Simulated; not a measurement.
# Si_S (+1) in a 54-atom cell of ZnS (F-43m), part 2 of 2

How does the lattice of ZnS (F-43m) respond to Si_S at charge +1, and which states lie at the filling edge? The model is a cell of 54 host atoms with 1 S taken out and 1 Si put in.

Plane-wave PAW DFT, r2SCAN; relaxation and single points of a defect supercell at fixed charge in a uniform background.

So far: Starting point; Geometry, r2SCAN.

### 3. Single point

Level of this step: plane-wave PAW DFT, r2SCAN; single point of a charged defect supercell on the structure relaxed with r2SCAN; PAW set soft_1.

The relaxed structure is kept and the sampling changed to a 2×2×2 shifted mesh. This run also reports how far each state near the gap is spread, and the spin density at the nuclei.

The sampling is now a 2×2×2 shifted mesh.

Input file qp1_M3.point/input.yaml:

```yaml
crystal:
  checkpoint: "../qp1_M3.relax.run"
  host: checkpoint
total_charge: 1
basis:
  ecutwfc: 500
  xc_grid: 2
hamiltonian:
  xc: r2scan
  pseudopotentials: { kind: paw, paw: { folder: soft_1 } }
kpoints:
  mp_grid: { grid: [2, 2, 2], shift: [0.5, 0.5, 0.5] }
magnetization:
  spin_polarized: true
  initial_magnetization: 3
  spin_locking: { lock_magnetization: hard }
scf:
  occupations: { method: fermi_dirac, width: 0.01 }
  max_iter: 100
output:
  forces: true
  eigenvalues: true
  charged_corrections:
    epsilon: 6.09
    static_epsilon: 9.21
    defect_position: [0.25, 0.583333, 0.583333]
  eigenstates: { localisation: true }
  populations: true
  efg: {}
checkpoint:
  read: "../qp1_M3.relax.run"
  write: "../qp1_M3.point.run"
  compress: false
  write_wavefunctions: false
  write_every: 100000
```

Launch:

```sh
$ dft run input.yaml --threads 4 --pin off --max-ram 15073MiB --backend cpu --events-out ev --progress --plain --runs-dir out
```

Numbers of over 12 decimals in the logs are rounded to 6 here.

Log:

```text
[...]
crystal.checkpoint: the structure is that of <dir>, a `relax` run, at its step 4: its result, under r2scan at a charge of 1 e; 54 atoms read, 0 with a starting moment; crystal.structure_sha256 for this input is
[...]
Crystal: 54 atoms, lattice volume = 1057.178 Å³
Basis set: ecut = 500 eV, 26813 PW (Γ), exchange–correlation on 180×180×180 points (8 copies of the dense FFT grid, shifted against one another)
Bands: 297, of which v1, the nominal top of the filled ones, is band 242 counted from 1 (241 counted from 0)
Symmetry: 1 space group operations
[...]
k-points: 4 of 8 (time reversal used)
[...]
Stability of the state it starts from, as read at its close in the collinear treatment: not read, because the mixer in use, unlike msr1, does not test its closes by its own steps (another_mixer); its run was given moments
Starting moments: Σ|m| = 3 μB on 54 of 54 sites; this step starts from the density that it was given
[...]
SCF iter  11: F=-114037.906965 eV  HF=-114037.906965 eV  |F-HF|=1.51e-8  |Δ(HF+E_count)|=   4.93e-8  Δρ=9.25e-7 (↑9.07e-7 ↓9.25e-7)  dr2=2.56e-8  dr2_τ=2.60e-10  dr2_m=9.07e-10  M=3.000 μB ∫|m|=3.137 μB  ethr=2.07e-11  ⟨swp⟩=15.1  Hψ=15707  notcnv=0
SCF 1 converged in 11 iterations: F = -114037.906965 eV  dr2 = 2.56e-8
[...]
this state was not tested for a lower state beside it, because the mixer in use, unlike msr1, does not test its closes by its own steps (another_mixer; see scf.mixing.algorithm and scf.lower_state_search)
SCF converged after 11 iterations
Magnetization: 3.0000 μB (243.0000 up, 240.0000 down)
Absolute magnetization: 3.1388 μB (∫|ρ↑−ρ↓|, with the PAW one-centre terms)
[...]
Per-site moments (μB) at R_I (Å): [(2.6649954305716713e-5, 0.958098), (0.002832, 0.957021), (-1.1371100384396318e-6, 0.953750), [... 51 left out ...]
Free energy (F): -114037.906965 eV
[...]
Internal energy: -114037.906965 eV  (E = F + TS)
E sigma→0 (E₀):  -114037.906965 eV
Fermi energy:    6.123355 (↑ 7.334188, ↓ 5.918943) eV
[...]
--- Forces (eV/Å), atoms counted from 1 ---
  atom   1  Zn     0.01618242     0.02491262     0.02877642
  atom   2  S     -0.01960804    -0.02910028    -0.02707110
  [... 1 atom left out ...]
  atom   4  S     -0.00514965    -0.04367867    -0.00254565
  [... 3 atoms left out ...]
  atom   8  S     -0.00837903    -0.00761438    -0.04817552
  [... 1 atom left out ...]
  atom  10  Si     0.05184620     0.06061574     0.05256795
  [... 3 atoms left out ...]
  atom  14  S     -0.00645131     0.00082682    -0.04795141
  [... 2 atoms left out ...]
  atom  17  Zn     0.10373328    -0.03807788    -0.04049035
  [... 8 atoms left out ...]
  atom  26  S      0.00247955    -0.01012934    -0.05516793
  [... 2 atoms left out ...]
  atom  29  Zn    -0.03989255     0.10388267    -0.03829845
  [... 3 atoms left out ...]
  atom  33  Zn    -0.03842912    -0.02973230     0.10068717
  [... 1 atom left out ...]
  atom  35  Zn     0.00716651     0.01376303     0.00796958
  [... 10 atoms left out ...]
  atom  46  S     -0.04462281    -0.00641087    -0.00781540
  [... 8 atoms left out ...]
  max |Σ_I F_I| component: 6.98e-4 eV/Å
--- PAW observables at the nuclei: V_zz in 10²¹ V/m², potentials from the cell's mean, atoms counted from 1 ---
  [... 6 lines on atoms farther from the defect left out ...]
  atom   4  S  V_zz =    +1.530499   η = 0.5770   by run symmetry: allowed
            electrostatic potential = -1632.573560 V   contact ρ = 19866.003963 e/Å³   contact ρ_s (e/Å³): all electrons +0.376979, valence +0.358622
  [... 6 lines on atoms farther from the defect left out ...]
  atom   8  S  V_zz =    +1.522693   η = 0.6042   by run symmetry: allowed
[...]
atom  10  Si V_zz =    +0.137105   η = 0.1225   by run symmetry: allowed
[...]
atom  14  S  V_zz =    +1.285467   η = 0.6507   by run symmetry: allowed
[...]
atom  17  Zn V_zz =    +5.343512   η = 0.0279   by run symmetry: allowed
[...]
atom  26  S  V_zz =    +1.284092   η = 0.6427   by run symmetry: allowed
[...]
atom  29  Zn V_zz =    +5.338956   η = 0.0242   by run symmetry: allowed
[...]
atom  33  Zn V_zz =    +5.398115   η = 0.0303   by run symmetry: allowed
[...]
atom  35  Zn V_zz =    +5.585494   η = 0.0047   by run symmetry: allowed
[...]
atom  46  S  V_zz =    +1.535784   η = 0.5807   by run symmetry: allowed
[...]
--- Charged-cell corrections in eV (Makov–Payne, q = +1.000 e, ε = 6.090 of the electrons, 9.210 with the ions) ---
[...]
E_corr1          = +0.335193  (monopole, q²α_M/2εL)
  F Makov-Payne    = n/a  (the rows are of the electrons' constant alone; dft place-levels tells what screens the charge)
[...]
--- Band table (eV; the first three rows and the last of 8) ---
[...]
[... further k-points left out ...]
--- Löwdin populations: 54 sites ---
  site symbol       q [e]    m [muB]
     0     Zn     10.6707     0.0000
     1      S      7.1238     0.0033
  [... 1 atom left out ...]
     3      S      7.0971     0.0661
  [... 3 atoms left out ...]
     7      S      7.0970     0.0662
  [... 1 atom left out ...]
     9     Si      4.8422     1.9832
  [... 3 atoms left out ...]
    13      S      7.0987     0.0641
  [... 2 atoms left out ...]
    16     Zn     10.6809     0.0167
  [... 8 atoms left out ...]
    25      S      7.0988     0.0639
  [... 2 atoms left out ...]
    28     Zn     10.6812     0.0168
  [... 3 atoms left out ...]
    32     Zn     10.6808     0.0165
  [... 1 atom left out ...]
    34     Zn     10.6822     0.0180
  [... 10 atoms left out ...]
    45      S      7.0970     0.0662
  [... 8 atoms left out ...]
  spilling = 0.010561 (of n_electrons = 483.000000)
```

Run time: 7.3 min. Hardware: 4 threads of Arm Neoverse V1, shared host; peak memory 8.1 GiB; 28 min of CPU time.

Under r2SCAN at a 2×2×2 shifted mesh the largest force component on this structure is 0.10 eV/Å, so it isn't at rest in these settings.

From eigenstates.tsv, first k-point; energies on the run's zero. The participation number counts the atoms that a state is spread over, of 54; bands count from 0.

| spin | band | energy (eV) | occupation | participation | largest share on | share |
| --- | --- | --- | --- | --- | --- | --- |
| down | 234 | 4.897 | 1.00 | 37.7 | S22 | 0.04 |
| down | 235 | 5.013 | 1.00 | 37.8 | S38 | 0.05 |
| down | 236 | 5.058 | 1.00 | 38.6 | S38 | 0.04 |
| down | 237 | 5.059 | 1.00 | 38.6 | S38 | 0.04 |
| down | 238 | 5.446 | 1.00 | 35.2 | S24 | 0.05 |
| down | 239 | 5.446 | 1.00 | 35.2 | S32 | 0.05 |
| down | 240 | 6.660 | 0.00 | 5.0 | Si10 | 0.39 |
| down | 241 | 6.912 | 0.00 | 5.3 | Si10 | 0.38 |
| down | 242 | 6.913 | 0.00 | 5.3 | Si10 | 0.38 |
| down | 243 | 8.844 | 0.00 | 52.0 | Zn1 | 0.02 |
| down | 244 | 9.509 | 0.00 | 49.1 | Zn35 | 0.03 |
| up | 237 | 5.013 | 1.00 | 37.6 | S20 | 0.05 |
| up | 238 | 5.359 | 1.00 | 31.7 | Si10 | 0.06 |
| up | 239 | 5.359 | 1.00 | 31.7 | Si10 | 0.06 |
| up | 240 | 5.524 | 1.00 | 6.8 | Si10 | 0.33 |
| up | 241 | 5.854 | 1.00 | 9.7 | Si10 | 0.27 |
| up | 242 | 5.855 | 1.00 | 9.7 | Si10 | 0.27 |
| up | 243 | 8.807 | 0.00 | 52.3 | Zn1 | 0.02 |
| up | 244 | 9.459 | 0.00 | 49.9 | Zn35 | 0.04 |
| up | 245 | 9.634 | 0.00 | 49.0 | Zn3 | 0.04 |
| up | 246 | 9.775 | 0.00 | 49.3 | Zn35 | 0.05 |
| up | 247 | 9.785 | 0.00 | 49.3 | Zn33 | 0.04 |

Under r2SCAN at the first k-point of a 2×2×2 shifted mesh, the highest filled state is spin up, spread over 10 of 54 atoms, and the lowest empty one, 0.80 eV above it, is spin down, spread over 5 of 54 atoms.

Valence electrons by atom (Löwdin), nearest atoms first, with the excess over far atoms of the same element, which can also hold differences between inequivalent host sites (the log counts sites from 0):

```csv
atom,distance from the centre (Å),electrons,excess
Si10,0.02,4.842,-
Zn33,2.50,10.681,0.009
Zn29,2.50,10.681,0.010
Zn17,2.50,10.681,0.010
Zn35,2.51,10.682,0.011
S8,3.82,7.097,-0.027
S14,3.82,7.099,-0.025
S26,3.82,7.099,-0.025
```

The largest moments in the atoms' spheres: Si10 0.72, Zn17 0.06, Zn29 0.06, Zn33 0.06, Zn35 0.06, S8 0.04 μB.

Isotropic hyperfine couplings from the contact spin densities (Fermi contact term with core polarisation, no dipolar part), the largest:

```
atom  isotope  distance from the centre (Å)  contact spin density (e/Å³)  A (MHz)
Si10     29Si                          0.02                        0.692    -30.4
Zn35     67Zn                          2.51                         1.25     17.3
Zn29     67Zn                          2.50                         1.20     16.5
Zn17     67Zn                          2.50                         1.19     16.5
Zn33     67Zn                          2.50                         1.16     16.1
 S46      33S                          3.83                        0.377      6.4
  S4      33S                          3.82                        0.377      6.4
  S8      33S                          3.82                        0.377      6.4
 S16      33S                          3.83                        0.365      6.2
 S28      33S                          3.83                        0.364      6.2
```

From the caveats of place-levels on the r2SCAN run of this state at a 2×2×2 shifted mesh, each cut to its opening words:

- charge +1 (3 μB): its alignment with the host at atomic sites is doubtful: the mean over the far sites moves by -0.0817 eV from their farther parts to their nearer, more than [...]
- charge +1 (3 μB): flagged: stability check not made

### 4. What came out

```json
{
  "charge": "+1",
  "total moment": "3.00 μB, locked in the input",
  "energy gained in the first finished relaxation of this state as set up": "0.97 eV, from the randomly displaced start",
  "largest displacement from the ideal sites": "0.17 Å",
  "neighbours of Si10": "Zn 2.49, Zn 2.50, Zn 2.50, Zn 2.52, S 3.81, S 3.81, S 3.81, S 3.83, S 3.83, S 3.83, S 3.83, S 3.83, S 3.83, S 3.84 Å",
  "correction by place-levels, image charge and alignment (r2SCAN)": "0.17 eV",
  "move of Si10 off its site": "0.02 Å",
  "highest filled state at the first k-point": "spin up, spread over 10 of 54 atoms",
  "lowest empty state at the first k-point": "0.80 eV above it, spin down, spread over 5 of 54 atoms",
  "largest contact hyperfine coupling": "-30 MHz (29Si, Si10)"
}
```

What this shows: At charge +1 the cell relaxes by 0.97 eV from its start (a figure that depends in part on that start) in its first finished relaxation; after the last one (r2SCAN) atoms stand up to 0.17 Å from the ideal sites; at the first k-point the highest filled state is spread over 10 of 54 atoms and the lowest empty one lies 0.80 eV above it. place-levels (r2SCAN) holds charge +1 at 3 μB (lowest) and 1 μB (0.13 eV over the lowest), and puts (+1/0) at 0.66 eV above the valence top, with a gap of 2.70 eV. The energy fell by 0.969 eV from the randomly displaced start; against the sites as typed, Zn35 ends farthest off, by 0.17 Å, once the mean shift is taken out. Against a neutral run at the same places, place-levels reads the difference in charge as narrow (0.33 Å where it is widest against the cell, wide from 1.62 Å); the carrier so read can be that of either run. Limits: r2SCAN makes the gap too small and tends to spread out bound carriers; force components of up to 0.10 eV/Å remain in a run at the final settings.

[Logs are printed without paths, hosts, clocks, repeated set-up lines and the standing remarks that a program may print on its own settings, such as how far it seeks lower states.]

[Hosts, paths, dates, database ids (printed as entryN), source tags and the programs' standing remarks are cut or masked in the printed files.]

[A defect's name tells the site on which it was built; relaxed atoms can leave that site.]

[For some hosts the program warned that the k-mesh of the response run may be too coarse for force constants and the static dielectric constant; such warnings are not shown here.]
